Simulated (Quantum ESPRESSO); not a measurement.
# Magnetic state of NaNiO2 from several starts

Does NaNiO2 prefer parallel or opposed moments?

Main program and level: Quantum ESPRESSO 7.5; PBEsol with U = 6 eV on Ni d (ortho-atomic projectors); plane waves with GBRV 1.5 PBEsol potentials, no spin-orbit coupling.

**What experiment says.**

“Ordering and Spin Waves in NaNiO2 : A Stacked Quantum Ferromagnet” (2004, arxiv:cond-mat/0409727) reports for NaNiO2, monoclinic Jahn-Teller distorted layered structure, by neutron diffraction (30 g polycrystalline, solid-state synthesis in O2): moment (ordered moment per Ni, approximate) about 1 μB [only stated as consistent with modelling of very weak magnetic Bragg peaks; no refined …].

**1. The structure**

Symmetry: C2/m, No. 12, monoclinic system. Conventional cell: a = 5.330 Å, b = 2.860 Å, c = 5.590 Å, α = 90.00°, β = 110.50°, γ = 90.00°. Na has 6 O at 2.29 to 2.34 Å nearest. Nearest to Ni lie 6 O at 1.95 to 2.17 Å. Nearest to O lie 3 Ni at 1.95 to 2.17 Å and 3 Na at 2.29 to 2.34 Å. Farther neighbours and most contacts between anions are not listed.

The cell comes from the Crystallography Open Database.

**2. Run 1, typed as ferro +**

The signs are those of the starting moments on the seeded atoms, the atoms that are given a moment.

Input file pw.in:

```
&CONTROL
  calculation = 'scf'
  prefix = 'pwscf'
  outdir = './tmp'
  pseudo_dir = './pseudo'
  disk_io = 'nowf'
/
&SYSTEM
  ibrav = 0
  nat = 4
  ntyp = 3
  ecutwfc = 40
  ecutrho = 280
  nbnd = 29
  occupations = 'smearing'
  smearing = 'fd'
  degauss = 0.00367493
  nspin = 2
  starting_magnetization(1) = 0
  starting_magnetization(2) = 0.1111
  starting_magnetization(3) = 0
/
&ELECTRONS
  conv_thr = 8d-09
  electron_maxstep = 150
  mixing_beta = 0.3
/
ATOMIC_SPECIES
Na     22.9898 na_pbesol_v1.5.uspp.F.UPF
Ni     58.6934 ni_pbesol_v1.4.uspp.F.UPF
O      15.9990 o_pbesol_v1.2.uspp.F.UPF
CELL_PARAMETERS angstrom
   2.6650000000   -1.4300000000    0.0000000000
   2.6650000000    1.4300000000    0.0000000000
  -1.9576592612    0.0000000000    5.2359975379
ATOMIC_POSITIONS crystal
Na      0.5000000000    0.5000000000    0.5000000000
Ni      0.0000000000    0.0000000000    0.0000000000
O       0.2780000000    0.2780000000    0.7950000000
O       0.7220000000    0.7220000000    0.2050000000
K_POINTS automatic
8 8 4 0 0 0
HUBBARD {ortho-atomic}
U Ni-3d 6.0000
```

Started as:

```
$ OMP_NUM_THREADS=1 mpirun -n 4 pw.x -nk 4 -in pw.in > pw.out
```

What it wrote:

```text
Program PWSCF v.7.5 starts

     Message from routine setup:
     using ibrav=0 with symmetry is DISCOURAGED, use correct ibrav instead

     K-points division:     npool     =       4
     Subspace diagonalization in iterative solution of the eigenvalue problem:

     G-vector sticks info
     --------------------
     sticks:   dense  smooth     PW     G-vecs:    dense   smooth      PW
     Sum         613     343    117                21345     9199    1841

     Using Slab Decomposition

     bravais-lattice index     =            0
     lattice parameter (alat)  =       5.7153  a.u.
     unit-cell volume          =     269.3142 (a.u.)^3
     number of atoms/cell      =            4
     number of atomic types    =            3
     number of electrons       =        39.00
     number of Kohn-Sham states=           29
     kinetic-energy cutoff     =      40.0000  Ry
     charge density cutoff     =     280.0000  Ry
     scf convergence threshold =      8.0E-09
     mixing beta               =       0.3000
     number of iterations used =            8  plain     mixing
     Exchange-correlation= SLA  PW   PSX  PSC
                           (   1   4  10   8   0   0   0)
     Hubbard projectors: ortho-atomic
     Hubbard parameters of DFT+U (Dudarev formulation) in eV:
     U(Ni-3d) =  6.0000

     Internal variables: lda_plus_u =T, lda_plus_u_kind = 0

     Internal variables: orbital_resolved =F, hub_pot_fix =F, apply_U = F

     celldm(1)=   5.715328  celldm(2)=   0.000000  celldm(3)=   0.000000
     celldm(4)=   0.000000  celldm(5)=   0.000000  celldm(6)=   0.000000

     crystal axes: (cart. coord. in units of alat)
               a(1) = (   0.881160  -0.472818   0.000000 )
               a(2) = (   0.881160   0.472818   0.000000 )
               a(3) = (  -0.647284   0.000000   1.731239 )

     reciprocal axes: (cart. coord. in units 2 pi/alat)
               b(1) = (  0.567434 -1.057490  0.212155 )
               b(2) = (  0.567434  1.057490  0.212155 )
               b(3) = ( -0.000000  0.000000  0.577621 )

     PseudoPot. # 1 for Na read from file:
     na_pbesol_v1.5.uspp.F.UPF
     Pseudo is Ultrasoft, Zval =  9.0
     Generated by new atomic code, or converted to UPF format
     Using radial grid of  819 points,  5 beta functions with:
                l(1) =   0
                l(2) =   0
                l(3) =   1
                l(4) =   1
                l(5) =   2
     Q(r) pseudized with  8 coefficients,  rinner =    1.250   1.250   1.250
                                                       1.250   1.250

     PseudoPot. # 2 for Ni read from file:
     ni_pbesol_v1.4.uspp.F.UPF
     Pseudo is Ultrasoft + core correction, Zval = 18.0
     Generated by new atomic code, or converted to UPF format
     Using radial grid of  865 points,  6 beta functions with:
                l(1) =   0
                l(2) =   0
                l(3) =   1
                l(4) =   1
                l(5) =   2
                l(6) =   2
     Q(r) pseudized with 10 coefficients,  rinner =    0.980   0.980   0.980
                                                       0.980   0.980

     PseudoPot. # 3 for O  read from file:
     o_pbesol_v1.2.uspp.F.UPF
     Pseudo is Ultrasoft + core correction, Zval =  6.0
     Generated by new atomic code, or converted to UPF format
     Using radial grid of  737 points,  5 beta functions with:
                l(1) =   0
                l(2) =   0
                l(3) =   1
                l(4) =   1
                l(5) =   2
     Q(r) pseudized with  8 coefficients,  rinner =    0.900   0.900   0.900
                                                       0.900   0.900

     atomic species   valence    mass     pseudopotential
     Na                9.00    22.98980     Na( 1.00)
     Ni               18.00    58.69340     Ni( 1.00)
     O                 6.00    15.99900     O ( 1.00)

     Starting magnetic structure
     atomic species   magnetization
     Na              0.000
     Ni              0.111
     O               0.000

      4 Sym. Ops., with inversion, found

   Cartesian axes

     site n.     atom                  positions (alat units)
         1        Na     tau(   1) = (   0.5575183   0.0000000   0.8656197  )
         2        Ni     tau(   2) = (   0.0000000   0.0000000   0.0000000  )
         3        O      tau(   3) = (  -0.0246656  -0.0000000   1.3763353  )
         4        O      tau(   4) = (   1.1397022  -0.0000000   0.3549041  )

     number of k points=    78  Fermi-Dirac smearing, width (Ry)=  0.0037
                       cart. coord. in units 2pi/alat
        k(    1) = (   0.0000000   0.0000000   0.0000000), wk =   0.0039062
        k(    2) = (   0.0000000   0.0000000   0.1444052), wk =   0.0078125
        k(    3) = (   0.0000000   0.0000000  -0.2888104), wk =   0.0039062
        k(    4) = (   0.0709292   0.1321863   0.0265193), wk =   0.0156250
        k(    5) = (   0.0709292   0.1321863   0.1709246), wk =   0.0156250
        [... 73 further k-points ...]

     Dense  grid:    21345 G-vectors     FFT dimensions: (  32,  32,  60)

     Smooth grid:     9199 G-vectors     FFT dimensions: (  24,  24,  45)

     Check: negative core charge=   -0.000009
     Generating pointlists ...
     new r_m :   0.3125 (alat units)  1.7858 (a.u.) for type    1
     new r_m :   0.2662 (alat units)  1.5212 (a.u.) for type    2
     new r_m :   0.2662 (alat units)  1.5212 (a.u.) for type    3

     Initial potential from superposition of free atoms

     starting charge      36.9936, renormalised to      39.0000

     STARTING HUBBARD OCCUPATIONS:

     =================== HUBBARD OCCUPATIONS ===================
     ------------------------ ATOM    2 ------------------------
     Tr[ns(  2)] (up, down, total) =   5.00000  3.00000  8.00000
     Atomic magnetic moment for atom   2 =   2.00000
     [... lines left out ...]
     Number of occupied Hubbard levels =    8.0000

     Atomic wfc used for Hubbard projectors are orthogonalized

     Starting wfcs are   26 randomized atomic wfcs +    3 random wfcs

     Self-consistent Calculation

     iteration #  1     ecut=    40.00 Ry     beta= 0.30
     Davidson diagonalization with overlap
     ethr =  1.00E-02,  avg # of iterations =  5.4

     =================== HUBBARD OCCUPATIONS ===================
     ------------------------ ATOM    2 ------------------------
     Tr[ns(  2)] (up, down, total) =   4.61497  1.40404  6.01901
     Atomic magnetic moment for atom   2 =   3.21093
     [... lines left out ...]
     Number of occupied Hubbard levels =    6.0190

     total energy              =    -499.71023391 Ry
     estimated scf accuracy    <      10.96335998 Ry

     total magnetization       =     3.31 Bohr mag/cell
     absolute magnetization    =     3.38 Bohr mag/cell

     iteration #  2     ecut=    40.00 Ry     beta= 0.30
     Davidson diagonalization with overlap
     ethr =  1.00E-02,  avg # of iterations =  2.5

     total energy              =    -501.61284290 Ry
     estimated scf accuracy    <       7.13741452 Ry

     total magnetization       =     0.87 Bohr mag/cell
     absolute magnetization    =     0.87 Bohr mag/cell

     iteration #  3     ecut=    40.00 Ry     beta= 0.30
     Davidson diagonalization with overlap
     ethr =  1.00E-02,  avg # of iterations =  1.9

     total energy              =    -502.38047655 Ry
     estimated scf accuracy    <       0.71785511 Ry

     total magnetization       =     2.97 Bohr mag/cell
     absolute magnetization    =     2.98 Bohr mag/cell

     [... further iterations left out ...]

     iteration # 17     ecut=    40.00 Ry     beta= 0.30
     Davidson diagonalization with overlap
     ethr =  1.06E-09,  avg # of iterations =  2.0

     total energy              =    -502.57470261 Ry
     estimated scf accuracy    <       0.00000019 Ry

     total magnetization       =     1.00 Bohr mag/cell
     absolute magnetization    =     1.47 Bohr mag/cell

     iteration # 18     ecut=    40.00 Ry     beta= 0.30
     Davidson diagonalization with overlap
     ethr =  4.82E-10,  avg # of iterations =  1.1

     total energy              =    -502.57470294 Ry
     estimated scf accuracy    <       0.00000007 Ry

     total magnetization       =     1.00 Bohr mag/cell
     absolute magnetization    =     1.46 Bohr mag/cell

     iteration # 19     ecut=    40.00 Ry     beta= 0.30
     Davidson diagonalization with overlap
     ethr =  1.85E-10,  avg # of iterations =  1.7

     total energy              =    -502.57470316 Ry
     estimated scf accuracy    <          8.8E-09 Ry

     total magnetization       =     1.00 Bohr mag/cell
     absolute magnetization    =     1.46 Bohr mag/cell

     iteration # 20     ecut=    40.00 Ry     beta= 0.30
     Davidson diagonalization with overlap
     ethr =  2.25E-11,  avg # of iterations =  1.5

     Magnetic moment per site  (integrated on atomic sphere of radius R)
     atom   1 (R=0.312)  charge=  7.9743  magn=  0.0010
     atom   2 (R=0.266)  charge= 15.2700  magn=  1.1280
     atom   3 (R=0.266)  charge=  5.3052  magn= -0.0773
     atom   4 (R=0.266)  charge=  5.3052  magn= -0.0773

     End of self-consistent calculation

     =================== HUBBARD OCCUPATIONS ===================
     ------------------------ ATOM    2 ------------------------
     Tr[ns(  2)] (up, down, total) =   4.66605  3.50666  8.17272
     Atomic magnetic moment for atom   2 =   1.15939
     [... lines left out ...]
     Number of occupied Hubbard levels =    8.1727

     Number of k-points >= 100: set verbosity='high' to print the bands.

     the Fermi energy is     8.6140 ev

!    total energy              =    -502.57470324 Ry
     estimated scf accuracy    <          3.4E-09 Ry
     smearing contrib. (-TS)   =      -0.00015099 Ry
     internal energy E=F+TS    =    -502.57455224 Ry

     The total energy is F=E-TS. E is the sum of the following terms:
     one-electron contribution =    -345.25387757 Ry
     hartree contribution      =     191.07815458 Ry
     xc contribution           =     -63.67215873 Ry
     ewald contribution        =    -284.86759724 Ry
     Hubbard energy            =       0.14092671 Ry

     total magnetization       =     1.00 Bohr mag/cell
     absolute magnetization    =     1.46 Bohr mag/cell

     convergence has been achieved in  20 iterations

=------------------------------------------------------------------------------=
   JOB DONE.
=------------------------------------------------------------------------------=
```

Run time: 45 s. Hardware: 4 MPI ranks of Arm Neoverse V1, shared host; peak memory 0.4 GiB.

Spin moment in the atom's sphere by atom:

```
atom  spin moment in the atom's sphere (μB)
 Na1                                   0.00
 Ni2                                   1.13
  O3                                  -0.08
  O4                                  -0.08
```

Read from the output:

| Item | Value |
| --- | --- |
| smearing term TS | 0.002054 eV |
| magnetization | 1 μB |
| absolute magnetization | 1.464 μB |
| final state | ferromagnetic |

(Continued in part 2 of 3.)

[Logs and program files are shortened in this print: banners, set-up blocks, solver, clock and traceback lines can be left out without a mark of their own.]

[Logs are printed without paths, hosts, clocks, repeated set-up lines and the standing remarks that a program may print on its own settings, such as how far it seeks lower states.]

[Hosts, paths, dates, database ids (printed as entryN), source tags and the programs' standing remarks are cut or masked in the printed files.]

[Where a cell is said to come from a database of computed structures, the database is the Materials Project.]
